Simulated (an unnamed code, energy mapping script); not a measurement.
## GdIn: exchange couplings from total energies

Aim: the exchange couplings of GdIn from the energies of a few collinear orders, and the ordering temperature that they give.

Main program and level: unnamed code; PBE with 35 % exact exchange on Gd f, ortho-atomic projectors; plane waves, collinear spin, no spin–orbit coupling.

**1. Set-up**

It takes space group P4/mmm (No. 123, tetragonal). Conventional cell: a = 3.830 Å, b = 3.830 Å, c = 3.640 Å, α = 90.00°, β = 90.00°, γ = 90.00°. Nearest to Gd lie 8 In at 3.26 Å and 2 Gd at 3.64 Å. In has 8 Gd at 3.26 Å and 2 In at 3.64 Å nearest. Farther neighbours are not listed.

Exact exchange inside the open shell alone is meant to stand in for a hybrid functional at about the cost of a +U run; the other states stay uncorrected.

**2. Parallel start in cell A (4 atoms)**

Each cell gets its own parallel run on the same mesh, so that most of the mesh error cancels in the differences.

Input file input.yaml:

```yaml
crystal:
  lattice:
    - [3.83, 0.0, 0.0]
    - [0.0, 3.83, 3.64]
    - [0.0, -3.83, 3.64]
  atoms:
    - { symbol: Gd, position: [0.0, 0.0, 0.0], spin: 7.0 }
    - { symbol: Gd, position: [0.0, 0.5, 0.5], spin: 7.0 }
    - { symbol: In, position: [0.5, 0.5, 0.0] }
    - { symbol: In, position: [0.5, 0.0, 0.5] }
magnetization:
  spin_polarized: true
kpoints:
  mp_grid: { grid: [10, 8, 8] }
hamiltonian:
  xc: pbe
  hubbard:
    sites: [{ species: Gd, l: f, exx: { coeff: 0.35 } }]
    projectors: ortho-atomic
scf:
  occupations: { method: fermi_dirac, width: 0.1 }
output:
  eigenvalues: true
```

Launch:

```sh
dft run input.yaml --threads 4 --pin off --max-ram 8192MiB --backend cpu --events-out ev --progress --plain --runs-dir out
```

Numbers of over 12 decimals in the logs are rounded to 6 here.

What it wrote:

```text
Engine: dft, aarch64-unknown-linux-gnu
Pseudopotentials: kind: paw
Pseudopotential: Gd, paw, valence charge 18, recommended cutoff 420 eV (normal), Gd.paw
Pseudopotential: In, paw, valence charge 13, recommended cutoff 420 eV (normal), In.paw
Functional definition: PBE
  parameter kappa = 0.804
  parameter beta = 0.066725
  exchange = pbe_x(kappa = kappa, mu = beta*pi^2/3)
  correlation = pbe_c(beta = beta)
Crystal: 4 atoms, lattice volume = 106.790 Å³
Basis set: ecut = 420 eV, 2085 PW (Γ)
Bands: 46, of which v1, the nominal top of the filled ones, is band 31 counted from 1 (30 counted from 0)
Symmetry: 16 space group operations
Space group: P4/mmm (ITA 123), of the structure as read, at distance tolerance 4.7e-5 Å
Magnetic group: BNS 123.339 (UNI 999), of the structure as read, at distance tolerance 4.7e-5 Å
k-points: 126 of 640
Non-local potential: Gd, projectors of the file, l = 0: 3, l = 1: 2, l = 2: 2, l = 3: 3
Non-local potential: In, projectors of the file, l = 0: 2, l = 1: 2, l = 2: 2, l = 3: 2
PAW form: soft (Blöchl's): semilocal exchange-correlation on the pseudo side does not see the compensation charge
PAW one-centre angular grid: Gd, 590 points (default); XC on 64 Gauss nodes
PAW one-centre angular grid: In, 590 points (default); XC on 64 Gauss nodes
Initial density: superposition of atomic densities (chi_scale 0.1, normalization cell)
Starting moments: Σ|m| = 14 μB on 2 of 4 sites
Initial wavefunctions: pseudopotential atomic-orbital guess
Functional: x = pbe(κ = 0.804, μ = 0.219515), c = pbe(β = 0.066725)
SCF iter   1: F=—  HF=-29820.694097 eV  |F-HF|=—  |Δ(HF+E_count)|=         —  Δρ=2.37e-1 (↑1.84e-1 ↓2.37e-1)  dr2=3.19e0  dr2_m=4.32e1  M=15.543 μB ∫|m|=15.615 μB  β_m=1.00  ethr=3.10e-3  ⟨swp⟩=6.7  Hψ=41432  notcnv=0  defer=1
preconditioner: auto → Kerker (q_TF=auto, 2.492 Å⁻¹)  [metal: Δε(μ)=0.001 eV  Ē_g=13.904 eV  σ=0.100 eV  W_gap=0.00  n_scr=30 (ndim 8)  ℏωp=27.4 eV  f_vac=0.000  D(μ)=3.35/eV (n_scr^D=22)]
spin=Collinear: Kerker preconditioning applied to the charge; magnetization (m = ρ↑ − ρ↓) channel mixes plain (no charge-response kernel on spin).
SCF iter   2: F=—  HF=-29812.417709 eV  |F-HF|=—  |Δ(HF+E_count)|=    8.28e0  Δρ=3.47e-2 (↑9.78e-3 ↓3.47e-2)  dr2=1.22e0  dr2_m=3.36e-1  M=15.075 μB ∫|m|=15.250 μB  β_m=0.30  ethr=3.10e-3  ⟨swp⟩=2.8  Hψ=27162  notcnv=0  defer=402
SCF iter   3: F=—  HF=-29819.486769 eV  |F-HF|=—  |Δ(HF+E_count)|=    7.07e0  Δρ=1.81e-2 (↑1.52e-2 ↓1.81e-2)  dr2=1.25e-1  dr2_m=2.48e-1  M=15.039 μB ∫|m|=15.214 μB  β_m=0.30  ethr=1.98e-3  ⟨swp⟩=3.2  Hψ=24558  notcnv=0  defer=369
SCF iter   4: F=—  HF=-29822.633104 eV  |F-HF|=—  |Δ(HF+E_count)|=    3.15e0  Δρ=1.34e-2 (↑1.34e-2 ↓1.03e-2)  dr2=2.25e-2  dr2_m=1.33e-1  M=14.993 μB ∫|m|=15.173 μB  β_m=1.00  ethr=2.02e-4  ⟨swp⟩=2.8  Hψ=26071  notcnv=0  defer=331
SCF iter   5: F=—  HF=-29823.799128 eV  |F-HF|=—  |Δ(HF+E_count)|=    1.17e0  Δρ=4.15e-3 (↑4.15e-3 ↓1.52e-3)  dr2=1.47e-2  dr2_m=2.58e-3  M=14.880 μB ∫|m|=15.073 μB  β_m=0.30  ethr=3.62e-5  ⟨swp⟩=2.7  Hψ=22673  notcnv=0  defer=305
SCF iter   6: F=—  HF=-29824.588497 eV  |F-HF|=—  |Δ(HF+E_count)|=   7.89e-1  Δρ=2.51e-3 (↑2.51e-3 ↓1.43e-3)  dr2=6.96e-3  dr2_m=1.03e-3  M=14.858 μB ∫|m|=15.052 μB  β_m=0.30  ethr=2.37e-5  ⟨swp⟩=2.2  Hψ=22220  notcnv=0  defer=278
SCF iter   7: F=—  HF=-29824.977077 eV  |F-HF|=—  |Δ(HF+E_count)|=   3.89e-1  Δρ=1.43e-3 (↑1.43e-3 ↓6.51e-4)  dr2=1.15e-3  dr2_m=8.61e-4  M=14.835 μB ∫|m|=15.029 μB  β_m=0.30  ethr=1.12e-5  ⟨swp⟩=2.3  Hψ=22115  notcnv=0  defer=247
SCF iter   8: F=—  HF=-29825.167196 eV  |F-HF|=—  |Δ(HF+E_count)|=   1.90e-1  Δρ=9.18e-4 (↑9.18e-4 ↓7.28e-4)  dr2=3.53e-5  dr2_m=6.49e-4  M=14.823 μB ∫|m|=15.017 μB  β_m=0.30  ethr=1.86e-6  ⟨swp⟩=2.1  Hψ=19724  notcnv=0  defer=231
SCF iter   9: F=—  HF=-29825.265056 eV  |F-HF|=—  |Δ(HF+E_count)|=   9.79e-2  Δρ=7.80e-4 (↑6.76e-4 ↓7.80e-4)  dr2=7.39e-5  dr2_m=4.99e-4  M=14.812 μB ∫|m|=15.006 μB  β_m=0.30  ethr=5.70e-8  ⟨swp⟩=3.0  Hψ=26757  notcnv=0  defer=213
SCF iter  10: F=—  HF=-29825.313271 eV  |F-HF|=—  |Δ(HF+E_count)|=   4.82e-2  Δρ=8.88e-4 (↑8.88e-4 ↓5.95e-4)  dr2=1.32e-4  dr2_m=5.18e-4  M=14.802 μB ∫|m|=14.997 μB  β_m=0.30  ethr=5.70e-8  ⟨swp⟩=2.7  Hψ=26427  notcnv=0  defer=209
SCF iter  11: F=—  HF=-29825.337632 eV  |F-HF|=—  |Δ(HF+E_count)|=   2.44e-2  Δρ=6.07e-4 (↑5.45e-4 ↓6.07e-4)  dr2=6.03e-6  dr2_m=3.23e-4  M=14.796 μB ∫|m|=14.991 μB  β_m=0.30  ethr=5.70e-8  ⟨swp⟩=2.7  Hψ=21784  notcnv=0  defer=201
SCF iter  12: F=—  HF=-29825.349781 eV  |F-HF|=—  |Δ(HF+E_count)|=   1.21e-2  Δρ=5.23e-4 (↑4.77e-4 ↓5.23e-4)  dr2=3.25e-6  dr2_m=2.44e-4  M=14.791 μB ∫|m|=14.985 μB  β_m=0.30  ethr=9.72e-9  ⟨swp⟩=3.3  Hψ=27822  notcnv=0  defer=196
SCF iter  13: F=—  HF=-29825.355824 eV  |F-HF|=—  |Δ(HF+E_count)|=   6.04e-3  Δρ=4.35e-4 (↑3.90e-4 ↓4.35e-4)  dr2=3.59e-6  dr2_m=1.66e-4  M=14.786 μB ∫|m|=14.981 μB  β_m=0.30  ethr=5.23e-9  ⟨swp⟩=3.0  Hψ=25738  notcnv=0  defer=196
Mixer restart at iter 13: flushing history
spin-set hold released at iteration 13 (site moments contracting): the magnetisation degrees of freedom join the quasi-Newton model from the next iteration; the mixer history was flushed
SCF iter  14: F=—  HF=-29825.358860 eV  |F-HF|=—  |Δ(HF+E_count)|=   3.04e-3  Δρ=3.57e-4 (↑3.19e-4 ↓3.57e-4)  dr2=2.66e-6  dr2_m=1.11e-4  M=14.783 μB ∫|m|=14.977 μB  β_m=0.65  ethr=5.23e-9  ⟨swp⟩=2.3  Hψ=19998  notcnv=0  defer=193
SCF iter  15: F=—  HF=-29825.361973 eV  |F-HF|=—  |Δ(HF+E_count)|=   3.11e-3  Δρ=1.12e-4 (↑1.12e-4 ↓6.40e-5)  dr2=3.63e-6  dr2_m=7.40e-6  M=14.772 μB ∫|m|=14.966 μB  β_m=0.76  ethr=4.29e-9  ⟨swp⟩=3.1  Hψ=29484  notcnv=0  defer=193
SCF iter  16: F=—  HF=-29825.361983 eV  |F-HF|=—  |Δ(HF+E_count)|=   9.80e-6  Δρ=3.19e-5 (↑3.19e-5 ↓3.11e-5)  dr2=3.25e-7  dr2_m=8.93e-7  M=14.770 μB ∫|m|=14.963 μB  β_m=0.80  ethr=4.29e-9  ⟨swp⟩=2.4  Hψ=19803  notcnv=0  defer=193
SCF iter  17: F=—  HF=-29825.361986 eV  |F-HF|=—  |Δ(HF+E_count)|=   3.40e-6  Δρ=2.44e-5 (↑2.44e-5 ↓1.42e-5)  dr2=5.86e-7  dr2_m=2.95e-7  M=14.768 μB ∫|m|=14.962 μB  β_m=0.75  ethr=5.24e-10  ⟨swp⟩=2.9  Hψ=20845  notcnv=0  defer=193
SCF iter  18: F=—  HF=-29825.361987 eV  |F-HF|=—  |Δ(HF+E_count)|=   8.95e-7  Δρ=1.38e-5 (↑1.38e-5 ↓8.57e-6)  dr2=1.53e-7  dr2_m=1.10e-7  M=14.768 μB ∫|m|=14.961 μB  β_m=0.87  ethr=5.24e-10  ⟨swp⟩=2.1  Hψ=19640  notcnv=0  defer=193
SCF iter  19: F=-29825.361988 eV  HF=-29825.361988 eV  |F-HF|=1.81e-8  |Δ(HF+E_count)|=   5.57e-7  Δρ=3.50e-6 (↑3.50e-6 ↓2.32e-6)  dr2=1.05e-8  dr2_m=6.97e-9  M=14.767 μB ∫|m|=14.960 μB  ethr=1.61e-10  ⟨swp⟩=7.2  Hψ=41170  notcnv=0
SCF 1 converged in 19 iterations: F = -29825.361988 eV  dr2 = 1.05e-8
  greatest PAW one-centre occupation: 0.999 electrons in one spin orbital (limit 2), on the Gd atom at site 1 (counted from 0), in its partial waves of l = 0
SCF converged after 19 iterations
Magnetization: 14.7666 μB (38.3833 up, 23.6167 down)
Absolute magnetization: 14.9579 μB (∫|ρ↑−ρ↓|, with the PAW one-centre terms)
Spin contamination: 0.0573 ħ² per cell (⟨S²⟩ above its minimum at these occupations)
Per-site moments (μB) at R_I (Å): [(7.232737, 1.345967), (7.232737, 1.345967), (-0.036419, 1.345967), (-0.036419, 1.345967)]
Free energy (F): -29825.361988 eV
Harris-Foulkes:  -29825.361988 eV  (|F-HF|=1.81e-8)
Internal energy: -29825.269747 eV  (E = F + TS)
E sigma→0 (E₀):  -29825.315867 eV
Entropy (-TS):   -0.092240 eV (-23.060 meV/atom)
Fermi energy:    12.979491 eV
--- Per-component energies (eV) ---
  E_band       = -46.431572
  E_kinetic    = 1298.561776
  E_local      = -6029.417116  (includes V_loc(G=0)·N_el)
  E_nonlocal   = 1299.516989
  E_hartree    = 2455.554297
  E_xc         = -902.323088
  E_vxc        = -711.104576  (∫ρ·V_xc dr)
  E_hubbard    = 36.564739  (on-site DFT+U / exact-exchange correction)
  E_vhub       = -12.452250  (the Hubbard potential's part of the band-sum identity)
  E_paw        = -21200.210286  (= ΣΔE_a)
  E_vpaw       = -802.651377  (= ΣTr[D̂ρ^β])
  E_aug_tail   = 0.000052  (compensation charges beyond the density's cutoff)
  E_ewald      = -6783.517110
  E_smearing   = -0.092240  (= −TS)
  E_closure    = -0.000000  (closes the sum)
  Σ components = -29825.361988   (vs F -29825.361988, Δ=0.00e0)
--- On-site exact exchange (per corrected site; eV) ---
  site 0 (l=f): alpha=0.3500 dc=exchange radial=all-electron (raw norm 1.0000)  F^k = [28.8515, 13.3966, 8.3459, 5.9879]  J_bar=1.0809  alpha(F0-J_bar)=9.7197
           E_x^HF=-123.392184  E_dc=-175.627526  alpha(E_x^HF-E_dc)=18.282369
  site 1 (l=f): alpha=0.3500 dc=exchange radial=all-electron (raw norm 1.0000)  F^k = [28.8515, 13.3966, 8.3459, 5.9879]  J_bar=1.0809  alpha(F0-J_bar)=9.7197
           E_x^HF=-123.392184  E_dc=-175.627526  alpha(E_x^HF-E_dc)=18.282369
--- Band table (eV; the first three rows and the last of 252) ---
  k-point 0 ↑: bands = [... 27 lower, 6.6152, 6.6238, 6.6246, 6.6358, 6.6458, 6.6564, 7.7276, 11.6430, ... 11 higher]
  k-point 1 ↑: bands = [... 27 lower, 6.6140, 6.6223, 6.6225, 6.6357, 6.6443, 6.6551, 7.6971, 11.2130, ... 11 higher]
  k-point 2 ↑: bands = [... 27 lower, 6.6178, 6.6190, 6.6205, 6.6353, 6.6398, 6.6514, 7.5160, 10.7721, ... 11 higher]
  k-point 125 ↓: bands = [... 27 lower, 14.7557, 14.7648, 14.7687, 14.8205, 14.8891, 14.9046, 14.9231, 15.4521, ... 11 higher]
Occupation matrices written to <dir>
```

Wall time 39 s (4 threads of Arm Neoverse V2, shared host); peak memory 1.2 GiB.

Spin moment in the sphere by atom:

| atom | spin moment in the sphere (μB) |
| --- | --- |
| Gd1 | 7.23 |
| Gd2 | 7.23 |
| In3 | -0.04 |
| In4 | -0.04 |

The run ends ferromagnetic.

**3. Run 2 (compensated +−; cell A, 4 atoms)**

This order reverses 2 of the 2 neighbours at 3.64 Å, 2 of the 4 neighbours at 3.83 Å and 4 of the 8 neighbours at 5.28 Å, counted for an average magnetic atom.

input.yaml: that of step 2 with these lines changed.

```diff
@@ -7,3 +7,3 @@
     - { symbol: Gd, position: [0.0, 0.0, 0.0], spin: 7.0 }
-    - { symbol: Gd, position: [0.0, 0.5, 0.5], spin: 7.0 }
+    - { symbol: Gd, position: [0.0, 0.5, 0.5], spin: -7.0 }
     - { symbol: In, position: [0.5, 0.5, 0.0] }
```

What it wrote:

```text
[...]
Crystal: 4 atoms, lattice volume = 106.790 Å³
Basis set: ecut = 420 eV, 2085 PW (Γ)
Bands: 46, of which v1, the nominal top of the filled ones, is band 31 counted from 1 (30 counted from 0)
Symmetry: 8 space group operations
[...]
k-points: 126 of 640
[...]
Starting moments: Σ|m| = 14 μB on 2 of 4 sites
Starting magnetic order: antiferromagnet; a translation exchanges its spin sublattices: spin-degenerate at every k-point
[...]
SCF iter   1: F=—  HF=-29820.837402 eV  |F-HF|=—  |Δ(HF+E_count)|=         —  Δρ=2.12e-1 (↑2.12e-1 ↓2.12e-1)  dr2=3.16e0  dr2_m=4.33e1  M=0.000 μB ∫|m|=15.424 μB  β_m=1.00  ethr=3.10e-3  ⟨swp⟩=5.8  Hψ=43143  notcnv=0  defer=20
[...]
SCF iter  18: F=-29825.348911 eV  HF=-29825.348911 eV  |F-HF|=7.20e-8  |Δ(HF+E_count)|=   5.65e-7  Δρ=6.95e-6 (↑6.95e-6 ↓6.94e-6)  dr2=6.23e-8  dr2_m=4.11e-8  M=-0.000 μB ∫|m|=14.866 μB  ethr=1.61e-10  ⟨swp⟩=2.9  Hψ=42280  notcnv=0
SCF 1 converged in 18 iterations: F = -29825.348911 eV  dr2 = 6.23e-8
[...]
SCF converged after 18 iterations
Magnetization: -0.0000 μB (31.0000 up, 31.0000 down)
Absolute magnetization: 14.8701 μB (∫|ρ↑−ρ↓|, with the PAW one-centre terms)
[...]
Per-site moments (μB) at R_I (Å): [(7.211256, 1.345967), (-7.211257, 1.345967), (2.5745658078440465e-10, 1.345967), (2.5745527338627764e-10, 1.345967)]
Free energy (F): -29825.348911 eV
[...]
Internal energy: -29825.277956 eV  (E = F + TS)
E sigma→0 (E₀):  -29825.313433 eV
Entropy (-TS):   -0.070955 eV (-17.739 meV/atom)
Fermi energy:    12.954833 eV
[...]
--- On-site exact exchange (per corrected site; eV) ---
[...]
E_x^HF=-123.393095  E_dc=-175.614133  alpha(E_x^HF-E_dc)=18.277363
[...]
E_x^HF=-123.393095  E_dc=-175.614133  alpha(E_x^HF-E_dc)=18.277363
--- Band table (eV; the first three rows and the last of 252) ---
  k-point 0 ↑: bands = [... 27 lower, 11.7377, 12.0313, 12.2291, 12.5286, 12.9967, 14.6044, 14.6647, 14.6706, ... 11 higher]
  k-point 1 ↑: bands = [... 27 lower, 11.3622, 11.9208, 12.4367, 12.5140, 13.3220, 14.5532, 14.5671, 14.6554, ... 11 higher]
  k-point 2 ↑: bands = [... 27 lower, 10.9341, 11.9970, 12.3888, 12.5441, 13.6969, 14.2605, 14.2766, 14.6420, ... 11 higher]
  k-point 125 ↓: bands = [... 27 lower, 11.5244, 11.7513, 11.9679, 12.0371, 12.3943, 12.6450, 14.7293, 14.7641, ... 11 higher]
Occupation matrices written to <dir>
```

It took 38 s on 4 threads; peak memory 1.3 GiB; 2.5 min of CPU time.

Spin moment in the sphere by atom:

```
atom  spin moment in the sphere (μB)
 Gd1                            7.21
 Gd2                           -7.21
 In3                            0.00
 In4                            0.00
```

The run ends antiferromagnetic, 1.22 meV a magnetic atom above the parallel order of its cell (energies taken at zero occupation width, not the printed F).

**4. Run 3 (parallel; cell B, 4 atoms)**

The parallel order again, as the reference for this cell.

This run holds the same structure in another cell (a 3.830 → 5.284 Å, β 90.0 → 118.3°, γ 90.0 → 118.3°).

input.yaml, the sections that differ from step 3:

```yaml
crystal:
  lattice:
    - [3.83, 0.0, 3.64]
    - [0.0, -3.83, -3.64]
    - [0.0, 3.83, -3.64]
  atoms:
    - { symbol: Gd, position: [0.0, 0.5, 0.5], spin: 7.0 }
    - { symbol: Gd, position: [0.0, 0.0, 0.0], spin: 7.0 }
    - { symbol: In, position: [0.5, 0.25, 0.75] }
    - { symbol: In, position: [0.5, 0.75, 0.25] }
kpoints:
  mp_grid: { grid: [10, 10, 10] }
# magnetization, hamiltonian, scf, output: as in step 3
```

What it wrote:

```text
[...]
Crystal: 4 atoms, lattice volume = 106.790 Å³
Basis set: ecut = 420 eV, 2085 PW (Γ)
Bands: 46, of which v1, the nominal top of the filled ones, is band 31 counted from 1 (30 counted from 0)
Symmetry: 32 space group operations
[...]
k-points: 102 of 1000
[...]
Starting moments: Σ|m| = 14 μB on 2 of 4 sites
[...]
k-point 1 ↑: bands = [... 27 lower, 6.6129, 6.6243, 6.6361, 6.6370, 6.6400, 6.6412, 9.5225, 10.3064, ... 11 higher]
  k-point 2 ↑: bands = [... 27 lower, 6.6149, 6.6221, 6.6316, 6.6334, 6.6357, 6.6380, 8.8012, 10.5370, ... 11 higher]
  k-point 101 ↓: bands = [... 27 lower, 14.7490, 14.7493, 14.7493, 14.8561, 14.8602, 14.8602, 14.9151, 14.9802, ... 11 higher]
Occupation matrices written to <dir>
[key lines of the parts left out:]
SCF converged after 19 iterations
Magnetization: 14.7495 μB (38.3748 up, 23.6252 down)
Free energy (F): -29825.363160 eV
Fermi energy:    12.980026 eV
```

The job ended after 34 s (4 threads; peak memory 1.1 GiB).

The run ends ferromagnetic. For each magnetic atom its energy differs from the parallel run of the first cell by -1.00 meV, an error that one common reference would have brought in.

**5. Compensated +− start in cell B (4 atoms)**

This order reverses 2 of the 2 neighbours at 3.64 Å, 4 of the 4 neighbours at 3.83 Å and 0 of the 8 neighbours at 5.28 Å, counted for an average magnetic atom.

input.yaml: that of step 4 with these lines changed.

```diff
@@ -7,3 +7,3 @@
     - { symbol: Gd, position: [0.0, 0.5, 0.5], spin: 7.0 }
-    - { symbol: Gd, position: [0.0, 0.0, 0.0], spin: 7.0 }
+    - { symbol: Gd, position: [0.0, 0.0, 0.0], spin: -7.0 }
     - { symbol: In, position: [0.5, 0.25, 0.75] }
```

What it wrote:

```text
[...]
Crystal: 4 atoms, lattice volume = 106.790 Å³
Basis set: ecut = 420 eV, 2085 PW (Γ)
Bands: 46, of which v1, the nominal top of the filled ones, is band 31 counted from 1 (30 counted from 0)
Symmetry: 16 space group operations
[...]
k-points: 102 of 1000
[...]
Starting moments: Σ|m| = 14 μB on 2 of 4 sites
[...]
k-point 1 ↑: bands = [... 27 lower, 10.4474, 10.4513, 11.4464, 12.4917, 12.5269, 14.5027, 14.5973, 14.6610, ... 11 higher]
  k-point 2 ↑: bands = [... 27 lower, 10.6770, 10.6999, 12.4443, 12.5233, 12.5434, 13.9656, 14.5640, 14.6167, ... 11 higher]
  k-point 101 ↓: bands = [... 27 lower, 8.9565, 11.7491, 11.7491, 12.3874, 13.1079, 13.3450, 13.3450, 14.7843, ... 11 higher]
Occupation matrices written to <dir>
[key lines of the parts left out:]
SCF converged after 17 iterations
Magnetization: -0.0000 μB (31.0000 up, 31.0000 down)
Free energy (F): -29825.333556 eV
Fermi energy:    12.950993 eV
```

It took 32 s on 4 threads; peak memory 1.1 GiB.

The run ends antiferromagnetic, 10.67 meV a magnetic atom above the parallel order of its cell (energies taken at zero occupation width, not the printed F).

**6. Parallel start in cell C (4 atoms)**

A new cell needs its own zero of energy.

This run holds the same structure in another cell (a 5.284 → 3.640 Å, b 5.284 → 3.830 Å, c 5.284 → 7.660 Å, α 92.9 → 90.0°, β 118.3 → 90.0°, γ 118.3 → 90.0°).

input.yaml, the sections that differ from step 5:

```yaml
crystal:
  lattice:
    - [0.0, 0.0, 3.64]
    - [3.83, 0.0, 0.0]
    - [0.0, 7.66, 0.0]
  atoms:
    - { symbol: Gd, position: [0.0, 0.0, 0.0], spin: 7.0 }
    - { symbol: Gd, position: [0.0, 0.0, 0.5], spin: 7.0 }
    - { symbol: In, position: [0.5, 0.5, 0.25] }
    - { symbol: In, position: [0.5, 0.5, 0.75] }
kpoints:
  mp_grid: { grid: [11, 10, 5] }
# magnetization, hamiltonian, scf, output: as in step 5
```

What it wrote:

```text
[...]
Crystal: 4 atoms, lattice volume = 106.790 Å³
Basis set: ecut = 420 eV, 2077 PW (Γ)
Bands: 46, of which v1, the nominal top of the filled ones, is band 31 counted from 1 (30 counted from 0)
Symmetry: 16 space group operations
[...]
k-points: 108 of 550
[...]
Starting moments: Σ|m| = 14 μB on 2 of 4 sites
[...]
k-point 0 ↑: bands = [... 27 lower, 6.6231, 6.6239, 6.6351, 6.6356, 6.6488, 6.6561, 7.3725, 8.6514, ... 11 higher]
  k-point 1 ↑: bands = [... 27 lower, 6.6221, 6.6263, 6.6352, 6.6356, 6.6449, 6.6527, 6.8672, 9.3392, ... 11 higher]
  k-point 2 ↑: bands = [... 27 lower, 6.6196, 6.6230, 6.6337, 6.6348, 6.6353, 6.6354, 6.6439, 10.4657, ... 11 higher]
  k-point 107 ↓: bands = [... 27 lower, 14.6410, 14.7666, 14.7711, 14.7737, 14.7774, 14.9581, 15.2871, 15.3682, ... 11 higher]
Occupation matrices written to <dir>
[key lines of the parts left out:]
SCF converged after 19 iterations
Magnetization: 14.7755 μB (38.3877 up, 23.6123 down)
Free energy (F): -29825.362892 eV
Fermi energy:    12.979319 eV
```

The job ended after 34 s (4 threads; peak memory 1.1 GiB).

The run ends ferromagnetic. For each magnetic atom its energy differs from the parallel run of the first cell by -0.66 meV, an error that one common reference would have brought in.

(Part 1 of 2 ends here.)

[Logs and program files are shortened in this print: banners, set-up blocks, solver, clock and traceback lines can be left out without a mark of their own.]

[Logs are printed without paths, hosts, clocks, repeated set-up lines and the standing remarks that a program may print on its own settings, such as how far it seeks lower states.]

[Hosts, paths, dates, database ids (printed as entryN), source tags and the programs' standing remarks are cut or masked in the printed files.]

[Where a cell is said to come from a database of computed structures, the database is the Materials Project.]
